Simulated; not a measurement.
# AlN under biaxial strain, [001] free

How do the gap, the valleys and the masses of AlN change in a film strained to its substrate, grown along [001]? The cell was relaxed beforehand at this level; its volume lies 0.5 % under that of the starting entry.

Main program and level: unnamed code; DFT r2SCAN, scalar-relativistic, plane waves, PAW; PAW set soft_1.

The database entry behind the starting cell differs from later determinations by our own check (inner coordinate u about 0.002 short), so it need not match the best structure at ambient conditions.

**1. The starting structure**

The structure is hexagonal, space group P6_3mc (No. 186). Conventional cell: a = 3.107 Å, b = 3.107 Å, c = 4.978 Å, α = 90.00°, β = 90.00°, γ = 120.00°. Nearest to Al lie 4 N at 1.89 to 1.90 Å. Nearest to N lie 4 Al at 1.89 to 1.90 Å. Farther neighbours and most contacts between anions are not listed.

**2. Tight relaxation**

The runs that follow take small differences, which need a base closer to rest than an ordinary relaxation gives.

input.yaml

```yaml
crystal:
  lattice:
    - [3.1065979119, 0.0, 0.0]
    - [-1.553298956, 2.6903927111, 0.0]
    - [0.0, 0.0, 4.9776854881]
  atoms:
    - { symbol: Al, position: [0.3333333333, 0.6666666667, -0.0008294991] }
    - { symbol: Al, position: [0.6666666667, 0.3333333333, 0.4991705009] }
    - { symbol: "N", position: [0.3333333333, 0.6666666667, 0.3808294991] }
    - { symbol: "N", position: [0.6666666667, 0.3333333333, 0.8808294991] }
kpoints:
  mp_grid: { grid: [6, 6, 4] }
hamiltonian:
  xc: r2scan
  pseudopotentials: { kind: paw, paw: { folder: soft_1 } }
scf:
  occupations: { method: fixed }
output:
  forces: true
  stress: true
  eigenvalues: true
basis:
  ecutwfc: 600.0
relax:
  adjacent_minimum: "off"
  f_tol: 0.001
  max_steps: 60
  cell: { stress_tol: 0.01 }
```

The run is started by

```console
> dft run input.yaml --threads 4 --pin off --max-ram 9216MiB --backend cpu --events-out ev --progress --plain --runs-dir out
```

Numbers of over 12 decimals in the logs are rounded to 6 here.

The program printed:

```text
Engine: dft, x86_64-unknown-linux-gnu
Pseudopotentials: kind: paw
Pseudopotential: Al, paw, valence charge 3, recommended cutoff 500 eV (meta_gga), soft_1/Al.paw
Pseudopotential: N, paw, valence charge 5, recommended cutoff 500 eV (meta_gga), soft_1/N.paw
Functional definition: r2SCAN
  parameter k0 = 0.174
  parameter k1 = 0.065
  parameter a1 = 4.9479
[...]
cell:  # Å, volume = 41.6033 Å³
    - [3.106598, 2.886752749324592e-11, 0.0]
    - [-1.553299, 2.690393, 0.0]
    - [0.0, 0.0, 4.9776854881]
  atoms:
    - { symbol: Al, position: [0.333333, 0.666667, -0.000829499] }
    - { symbol: Al, position: [0.666667, 0.333333, 0.499171] }
    - { symbol: N, position: [0.333333, 0.666667, 0.380829] }
    - { symbol: N, position: [0.666667, 0.333333, 0.880829] }
[key lines of the parts left out:]
SCF converged after 4 iterations
Free energy (F): -1856.974913 eV
Fermi energy:    6.925445 eV
P = ⅓ Tr σ = -0.0024 GPa (-0.024 kbar)
```

The job ended after 5.4 s (4 threads of Intel Xeon at 2.50GHz (Skylake/Cascade Lake), shared host; peak memory 0.45 GiB).

Little changed from the start: no atom moved by 0.005 Å and no cell edge by 0.1 %.

A gap read on the k-mesh alone can miss the band edges.

This step gave:

```yaml
free_energy: -1856.9749 eV
pressure: -0.002446 GPa
energy_per_atom: -464.2437 eV
volume_per_atom: 10.40 Å³/atom
vbm_k: 0, 0, 0
cbm_k: 0, 0, 0
gap_on_the_ground_state_mesh: 4.872 eV
direct_gap_on_the_ground_state_mesh: 4.872 eV
```

**3. Cell, strain +0 %**

The free atoms are relaxed at fixed cell.

The unstrained member of the series.

Changes to input.yaml since step 2:

```diff
@@ -16,3 +16,3 @@
 scf:
-  occupations: { method: fixed }
+  occupations: { method: gaussian, width: 0.02 }
 output:
@@ -27,2 +27 @@
   max_steps: 60
-  cell: { stress_tol: 0.01 }
```

The program printed:

```text
[...]
--- Relaxed structure (2 steps of the walk, 2 accepted, 0 SCFs on fresh bases) ---
  F+E_penalty+E_count = -1856.97491271 eV   max|allowed force component| = 8.921e-5 eV/Å
  atoms:
    - { symbol: Al, position: [0.333333, 0.666667, -0.000829499] }
    - { symbol: Al, position: [0.666667, 0.333333, 0.499171] }
    - { symbol: N, position: [0.333333, 0.666667, 0.380829] }
    - { symbol: N, position: [0.666667, 0.333333, 0.880829] }
[key lines of the parts left out:]
SCF converged after 2 iterations
Free energy (F): -1856.974913 eV
Fermi energy:    9.361685 eV
P = ⅓ Tr σ = -0.0024 GPa (-0.024 kbar)
```

Wall time 6.6 s (4 threads); peak memory 0.45 GiB.

Hardly anything moved in the relaxation; the energy changed by under 0.2 meV an atom.

The pressure is 0.00 GPa.

**4. Band edges, strain +0 %**

The curvature is taken from levels at small steps around each extremum, in 13 directions and at two step lengths.

input.yaml, the sections that differ from step 3:

```yaml
scf:
  occupations: { method: gaussian, width: 0.01 }
  n_extra_bands: 10
output:
  eigenvalues: true
  eigenstates:
    kpoints:
      - [0.0, 0.0, 0.0]
      - [0.003955443, -0.001977722, 0.0]
      - [0.0, 0.003425514, 0.0]
      - [0.0, 0.0, 0.006337786]
      - [0.002796921, 0.001023744, 0.0]
      - [0.002796921, -0.003820665, 0.0]
      - [0.002796921, -0.00139846, 0.004481491]
      - [0.002796921, -0.00139846, -0.004481491]
      [... 204 more points cut here ...]
checkpoint:
  read: start.run
  write: ck
  compress: false
  write_wavefunctions: false
  write_every: 100000
# crystal, kpoints, hamiltonian, basis: as in step 3
# relax: removed
```

The program printed:

```text
[...]
Crystal: 4 atoms, lattice volume = 41.603 Å³
Basis set: ecut = 600 eV, 1387 PW (Γ), exchange–correlation on 100×100×160 points (64 copies of the dense FFT grid, shifted against one another)
Bands: 18, of which v1, the nominal top of the filled ones, is band 8 counted from 1 (7 counted from 0)
Symmetry: 12 space group operations
[...]
k-points: 21 of 144 (time reversal used)
[...]
--- Band table (eV; the first three rows and the last of 21) ---
  k-point 0: bands = [... 4 lower, 6.0377, 6.7000, 6.7000, 6.9254, 11.7979, 14.4463, 18.5289, 18.9672, ... 6 higher]
  k-point 1: bands = [... 4 lower, 6.1299, 6.1299, 6.5982, 6.5982, 12.7711, 14.5453, 18.1794, 18.9238, ... 6 higher]
  k-point 2: bands = [... 4 lower, 6.3592, 6.3592, 6.3592, 6.3592, 14.1518, 14.1518, 18.2412, 18.2412, ... 6 higher]
  k-point 20: bands = [... 4 lower, 3.0024, 3.0024, 6.1119, 6.1119, 15.0708, 15.0708, 15.5614, 15.5614, ... 6 higher]
[key lines of the parts left out:]
SCF converged after 2 iterations
Free energy (F): -1856.974913 eV
Fermi energy:    9.361687 eV
```

Elapsed: 12 s, on 4 threads; peak memory 0.46 GiB.

Principal masses from central differences at 0.008 and 0.03 1/Å; none where several bands meet, where no mass tensor could be fitted or where the gap at the point is too small for a parabola. Band extrema:

```csv
band,point,k1,k2,k3,valleys in the zone,degeneracy,E - E_VBM (eV),direct gap there (eV),m1 (m_e),m2 (m_e),m3 (m_e),DOS mass of one valley (m_e),conductivity mass (m_e),non-parabolicity (1/eV)
conduction,Γ,0,0,0,1,1,4.872,4.872,0.297,0.309,0.309,0.305,0.305,-
conduction,"(0,-0.5,0.33)",0,-0.5,0.3326,6,1,5.628,6.735,0.404,0.447,0.789,0.522,0.502,-
conduction,K,0.3333,0.3333,0,2,1,5.686,8.097,0.391,0.644,0.644,0.546,0.53,-
valence,Γ,0,0,0,1,1,0,4.872,0.252,4.53,4.53,1.73,0.68,-
```

The gap is 4.872 eV.

**5. Cell, strain -0.5 %**

The strain in the plane is imposed. The free axis is adjusted in a few runs until its stress vanishes, with the ions relaxed where symmetry leaves them free; the last run is shown.

The cell differs from the one that the last finished run ended in (a 3.107 → 3.091 Å, b 3.107 → 3.091 Å, c 4.978 → 4.991 Å).

input.yaml

```yaml
crystal:
  lattice:
    - [3.0910649224, 0.0, 0.0]
    - [-1.5455324612, 2.6769407475, 0.0]
    - [0.0, 0.0, 4.9911608686]
  atoms:
    - { symbol: Al, position: [0.3333333333, 0.6666666667, -0.0008294991] }
    - { symbol: Al, position: [0.6666666667, 0.3333333333, 0.4991705009] }
    - { symbol: "N", position: [0.3333333333, 0.6666666667, 0.3808294991] }
    - { symbol: "N", position: [0.6666666667, 0.3333333333, 0.8808294991] }
kpoints:
  mp_grid: { grid: [6, 6, 4] }
hamiltonian:
  xc: r2scan
  pseudopotentials: { kind: paw, paw: { folder: soft_1 } }
scf:
  occupations: { method: gaussian, width: 0.02 }
output:
  forces: true
  stress: true
  eigenvalues: true
basis:
  ecutwfc: 600.0
relax:
  adjacent_minimum: "off"
  f_tol: 0.001
  max_steps: 60
```

The program printed:

```text
[...]
Crystal: 4 atoms, lattice volume = 41.300 Å³
Basis set: ecut = 600 eV, 1387 PW (Γ), exchange–correlation on 100×100×160 points (64 copies of the dense FFT grid, shifted against one another)
Bands: 12, of which v1, the nominal top of the filled ones, is band 8 counted from 1 (7 counted from 0)
Symmetry: 12 space group operations
[...]
--- Relaxed structure (4 steps of the walk, 4 accepted, 0 SCFs on fresh bases) ---
  F+E_penalty+E_count = -1856.97170255 eV   max|allowed force component| = 4.904e-4 eV/Å
  atoms:
    - { symbol: Al, position: [0.333333, 0.666667, -0.0001562] }
    - { symbol: Al, position: [0.666667, 0.333333, 0.499844] }
    - { symbol: N, position: [0.333333, 0.666667, 0.380156] }
    - { symbol: N, position: [0.666667, 0.333333, 0.880156] }
[key lines of the parts left out:]
SCF converged after 2 iterations
Free energy (F): -1856.971703 eV
Fermi energy:    9.443435 eV
P = ⅓ Tr σ = 1.6610 GPa (16.610 kbar)
```

It took 9.4 s on 4 threads; peak memory 0.47 GiB; 30 s of CPU time.

No atom moved by 0.005 Å in the relaxation.

With a free strain of +0.27 %, built into this cell, the stress on the free axis is gone.

**6. Band edges, strain -0.5 %**

input.yaml

```yaml
crystal:
  lattice:
    - [3.0910649224, 0.0, 0.0]
    - [-1.5455324612, 2.6769407475, 0.0]
    - [0.0, 0.0, 4.9911608686]
  atoms:
    - { symbol: Al, position: [0.3333333333, 0.6666666667, -0.0001561997] }
    - { symbol: Al, position: [0.6666666667, 0.3333333333, 0.4998438003] }
    - { symbol: "N", position: [0.3333333333, 0.6666666667, 0.3801561997] }
    - { symbol: "N", position: [0.6666666667, 0.3333333333, 0.8801561997] }
kpoints:
  mp_grid: { grid: [6, 6, 4] }
hamiltonian:
  xc: r2scan
  pseudopotentials: { kind: paw, paw: { folder: soft_1 } }
scf:
  occupations: { method: gaussian, width: 0.01 }
  n_extra_bands: 10
output:
  eigenvalues: true
  eigenstates:
    kpoints:
      - [0.0, 0.0, 0.0]
      - [0.003935666, -0.001967833, 0.0]
      - [0.0, 0.003408387, 0.0]
      - [0.0, 0.0, 0.006354943]
      - [0.002782936, 0.001018625, 0.0]
      - [0.002782936, -0.003801562, 0.0]
      - [0.002782936, -0.001391468, 0.004493624]
      - [0.002782936, -0.001391468, -0.004493624]
      [... 98 more points cut here ...]
basis:
  ecutwfc: 600.0
checkpoint:
  read: start.run
  write: ck
  compress: false
  write_wavefunctions: false
  write_every: 100000
```

The program printed:

```text
[...]
Crystal: 4 atoms, lattice volume = 41.300 Å³
Basis set: ecut = 600 eV, 1387 PW (Γ), exchange–correlation on 100×100×160 points (64 copies of the dense FFT grid, shifted against one another)
Bands: 18, of which v1, the nominal top of the filled ones, is band 8 counted from 1 (7 counted from 0)
Symmetry: 12 space group operations
[...]
k-points: 21 of 144 (time reversal used)
[...]
--- Band table (eV; the first three rows and the last of 21) ---
  k-point 0: bands = [... 4 lower, 6.1529, 6.7945, 6.7945, 6.9534, 11.9334, 14.6620, 18.6142, 19.1771, ... 6 higher]
  k-point 1: bands = [... 4 lower, 6.2423, 6.2423, 6.6960, 6.6960, 12.9117, 14.7489, 18.2722, 19.1355, ... 6 higher]
  k-point 2: bands = [... 4 lower, 6.4646, 6.4646, 6.4646, 6.4646, 14.3184, 14.3184, 18.3440, 18.3440, ... 6 higher]
  k-point 20: bands = [... 4 lower, 3.0529, 3.0529, 6.1519, 6.1519, 15.1307, 15.1307, 15.6507, 15.6507, ... 6 higher]
[key lines of the parts left out:]
SCF converged after 2 iterations
Free energy (F): -1856.971703 eV
Fermi energy:    9.443438 eV
```

It took 6.7 s on 4 threads; peak memory 0.42 GiB; 24 s of CPU time.

Principal masses from central differences at 0.008 and 0.03 1/Å; none where several bands meet, where no mass tensor could be fitted or where the gap at the point is too small for a parabola. Band extrema:

```csv
band,point,k1,k2,k3,valleys in the zone,degeneracy,E - E_VBM (eV),direct gap there (eV),m1 (m_e),m2 (m_e),m3 (m_e),DOS mass of one valley (m_e),conductivity mass (m_e),non-parabolicity (1/eV)
conduction,Γ,0,0,0,1,1,4.98,4.98,0.295,0.313,0.313,0.307,0.307,-
valence,Γ,0,0,0,1,1,0,4.98,0.251,5.2,5.2,1.89,0.688,-
```

The gap is 4.980 eV, +108 meV against the first member of the series.

**7. Cell, strain +0.5 %**

The cell differs from the one that the last finished run ended in (a 3.091 → 3.122 Å, b 3.091 → 3.122 Å, c 4.991 → 4.964 Å).

input.yaml

```yaml
crystal:
  lattice:
    - [3.1221309015, 0.0, 0.0]
    - [-1.5610654508, 2.7038446746, 0.0]
    - [0.0, 0.0, 4.9638704939]
  atoms:
    - { symbol: Al, position: [0.3333333333, 0.6666666667, -0.0008294991] }
    - { symbol: Al, position: [0.6666666667, 0.3333333333, 0.4991705009] }
    - { symbol: "N", position: [0.3333333333, 0.6666666667, 0.3808294991] }
    - { symbol: "N", position: [0.6666666667, 0.3333333333, 0.8808294991] }
kpoints:
  mp_grid: { grid: [6, 6, 4] }
hamiltonian:
  xc: r2scan
  pseudopotentials: { kind: paw, paw: { folder: soft_1 } }
scf:
  occupations: { method: gaussian, width: 0.02 }
output:
  forces: true
  stress: true
  eigenvalues: true
basis:
  ecutwfc: 600.0
relax:
  adjacent_minimum: "off"
  f_tol: 0.001
  max_steps: 60
```

The program printed:

```text
[...]
Crystal: 4 atoms, lattice volume = 41.904 Å³
Basis set: ecut = 600 eV, 1387 PW (Γ), exchange–correlation on 100×100×160 points (64 copies of the dense FFT grid, shifted against one another)
Bands: 12, of which v1, the nominal top of the filled ones, is band 8 counted from 1 (7 counted from 0)
Symmetry: 12 space group operations
[...]
--- Relaxed structure (5 steps of the walk, 5 accepted, 0 SCFs on fresh bases) ---
  F+E_penalty+E_count = -1856.97176824 eV   max|allowed force component| = 5.451e-4 eV/Å
  atoms:
    - { symbol: Al, position: [0.333333, 0.666667, -0.00150778] }
    - { symbol: Al, position: [0.666667, 0.333333, 0.498492] }
    - { symbol: N, position: [0.333333, 0.666667, 0.381508] }
    - { symbol: N, position: [0.666667, 0.333333, 0.881508] }
[key lines of the parts left out:]
SCF converged after 2 iterations
Free energy (F): -1856.971768 eV
Fermi energy:    9.280698 eV
P = ⅓ Tr σ = -1.5990 GPa (-15.990 kbar)
```

It took 12 s on 4 threads; peak memory 0.46 GiB; 36 s of CPU time.

Hardly anything moved in the relaxation; the energy changed by under 0.2 meV an atom.

With a free strain of -0.28 %, built into this cell, the stress on the free axis is gone.

**8. Band edges, strain +0.5 %**

input.yaml

```yaml
crystal:
  lattice:
    - [3.1221309015, 0.0, 0.0]
    - [-1.5610654508, 2.7038446746, 0.0]
    - [0.0, 0.0, 4.9638704939]
  atoms:
    - { symbol: Al, position: [0.3333333333, 0.6666666667, -0.0015077813] }
    - { symbol: Al, position: [0.6666666667, 0.3333333333, 0.4984922187] }
    - { symbol: "N", position: [0.3333333333, 0.6666666667, 0.3815077813] }
    - { symbol: "N", position: [0.6666666667, 0.3333333333, 0.8815077813] }
kpoints:
  mp_grid: { grid: [6, 6, 4] }
hamiltonian:
  xc: r2scan
  pseudopotentials: { kind: paw, paw: { folder: soft_1 } }
scf:
  occupations: { method: gaussian, width: 0.01 }
  n_extra_bands: 10
output:
  eigenvalues: true
  eigenstates:
    kpoints:
      - [0.0, 0.0, 0.0]
      - [0.003975221, -0.00198761, 0.0]
      - [0.0, 0.003442642, 0.0]
      - [0.0, 0.0, 0.006320196]
      - [0.002810905, 0.001028863, 0.0]
      - [0.002810905, -0.003839768, 0.0]
      - [0.002810905, -0.001405453, 0.004469054]
      - [0.002810905, -0.001405453, -0.004469054]
      [... 98 more points cut here ...]
basis:
  ecutwfc: 600.0
checkpoint:
  read: start.run
  write: ck
  compress: false
  write_wavefunctions: false
  write_every: 100000
```

The program printed:

```text
[...]
Crystal: 4 atoms, lattice volume = 41.904 Å³
Basis set: ecut = 600 eV, 1387 PW (Γ), exchange–correlation on 100×100×160 points (64 copies of the dense FFT grid, shifted against one another)
Bands: 18, of which v1, the nominal top of the filled ones, is band 8 counted from 1 (7 counted from 0)
Symmetry: 12 space group operations
[...]
k-points: 21 of 144 (time reversal used)
[...]
--- Band table (eV; the first three rows and the last of 21) ---
  k-point 0: bands = [... 4 lower, 5.9255, 6.6088, 6.6088, 6.8981, 11.6633, 14.2350, 18.4465, 18.7611, ... 6 higher]
  k-point 1: bands = [... 4 lower, 6.0205, 6.0205, 6.5036, 6.5036, 12.6324, 14.3460, 18.0889, 18.7157, ... 6 higher]
  k-point 2: bands = [... 4 lower, 6.2570, 6.2570, 6.2570, 6.2570, 13.9885, 13.9885, 18.1414, 18.1414, ... 6 higher]
  k-point 20: bands = [... 4 lower, 2.9538, 2.9538, 6.0741, 6.0741, 15.0115, 15.0115, 15.4746, 15.4746, ... 6 higher]
[key lines of the parts left out:]
SCF converged after 2 iterations
Free energy (F): -1856.971768 eV
Fermi energy:    9.280699 eV
```

It took 6.7 s on 4 threads; peak memory 0.42 GiB.

Principal masses from central differences at 0.008 and 0.03 1/Å; none where several bands meet, where no mass tensor could be fitted or where the gap at the point is too small for a parabola. Band extrema:

```csv
band,point,k1,k2,k3,valleys in the zone,degeneracy,E - E_VBM (eV),direct gap there (eV),m1 (m_e),m2 (m_e),m3 (m_e),DOS mass of one valley (m_e),conductivity mass (m_e),non-parabolicity (1/eV)
conduction,Γ,0,0,0,1,1,4.765,4.765,0.298,0.304,0.304,0.302,0.302,-
valence,Γ,0,0,0,1,1,0,4.765,0.252,4.08,4.09,1.61,0.674,-
```

The gap is 4.765 eV, -107 meV against the first member of the series.

**9. Cell, strain -1 %**

The cell differs from the one that the last finished run ended in (a 3.122 → 3.076 Å, b 3.122 → 3.076 Å, c 4.964 → 5.004 Å).

input.yaml

```yaml
crystal:
  lattice:
    - [3.0755319328, 0.0, 0.0]
    - [-1.5377659664, 2.6634887839, 0.0]
    - [0.0, 0.0, 5.0042106546]
  atoms:
    - { symbol: Al, position: [0.3333333333, 0.6666666667, -0.0008294991] }
    - { symbol: Al, position: [0.6666666667, 0.3333333333, 0.4991705009] }
    - { symbol: "N", position: [0.3333333333, 0.6666666667, 0.3808294991] }
    - { symbol: "N", position: [0.6666666667, 0.3333333333, 0.8808294991] }
kpoints:
  mp_grid: { grid: [6, 6, 4] }
hamiltonian:
  xc: r2scan
  pseudopotentials: { kind: paw, paw: { folder: soft_1 } }
scf:
  occupations: { method: gaussian, width: 0.02 }
output:
  forces: true
  stress: true
  eigenvalues: true
basis:
  ecutwfc: 600.0
relax:
  adjacent_minimum: "off"
  f_tol: 0.001
  max_steps: 60
```

The program printed:

```text
[...]
Crystal: 4 atoms, lattice volume = 40.993 Å³
Basis set: ecut = 600 eV, 1387 PW (Γ), exchange–correlation on 100×100×160 points (64 copies of the dense FFT grid, shifted against one another)
Bands: 12, of which v1, the nominal top of the filled ones, is band 8 counted from 1 (7 counted from 0)
Symmetry: 12 space group operations
[...]
--- Relaxed structure (5 steps of the walk, 5 accepted, 0 SCFs on fresh bases) ---
  F+E_penalty+E_count = -1856.96191271 eV   max|allowed force component| = 1.710e-4 eV/Å
  atoms:
    - { symbol: Al, position: [0.333333, 0.666667, 0.000505656] }
    - { symbol: Al, position: [0.666667, 0.333333, 0.500506] }
    - { symbol: N, position: [0.333333, 0.666667, 0.379494] }
    - { symbol: N, position: [0.666667, 0.333333, 0.879494] }
[key lines of the parts left out:]
SCF converged after 2 iterations
Free energy (F): -1856.961913 eV
Fermi energy:    9.526313 eV
P = ⅓ Tr σ = 3.3975 GPa (33.975 kbar)
```

It took 11 s on 4 threads; peak memory 0.46 GiB.

Step by step:

```csv
step,energy less that of the first step (eV),largest force component (eV/Å)
1,0.0000,0.1759
2,-0.0011,0.1294
3,-0.0024,0.0042
4,-0.0024,0.0033
5,-0.0024,0.0002
```

Forces are held to the 12 operations that the run works with; a distortion that breaks them can't arise in this run.

The relaxed structure:

```xyz
4
Lattice="3.0755 0.0000 0.0000 -1.5378 2.6635 0.0000 0.0000 0.0000 5.0042" Properties=species:S:1:pos:R:3 pbc="T T T"
Al    0.0000    1.7757    0.0025
Al    1.5378    0.8878    2.5046
N     0.0000    1.7757    1.8991
N     1.5378    0.8878    4.4012
```

With a free strain of +0.53 %, built into this cell, the stress on the free axis is gone.

(Part 1 of 3 ends here.)

[Launcher and loader lines and one remark on files are left out of these logs.]

[Logs are printed without paths, hosts, clocks, repeated set-up lines and the standing remarks that a program may print on its own settings, such as how far it seeks lower states.]

[Hosts, paths, dates, database ids (printed as entryN), source tags and the programs' standing remarks are cut or masked in the printed files.]
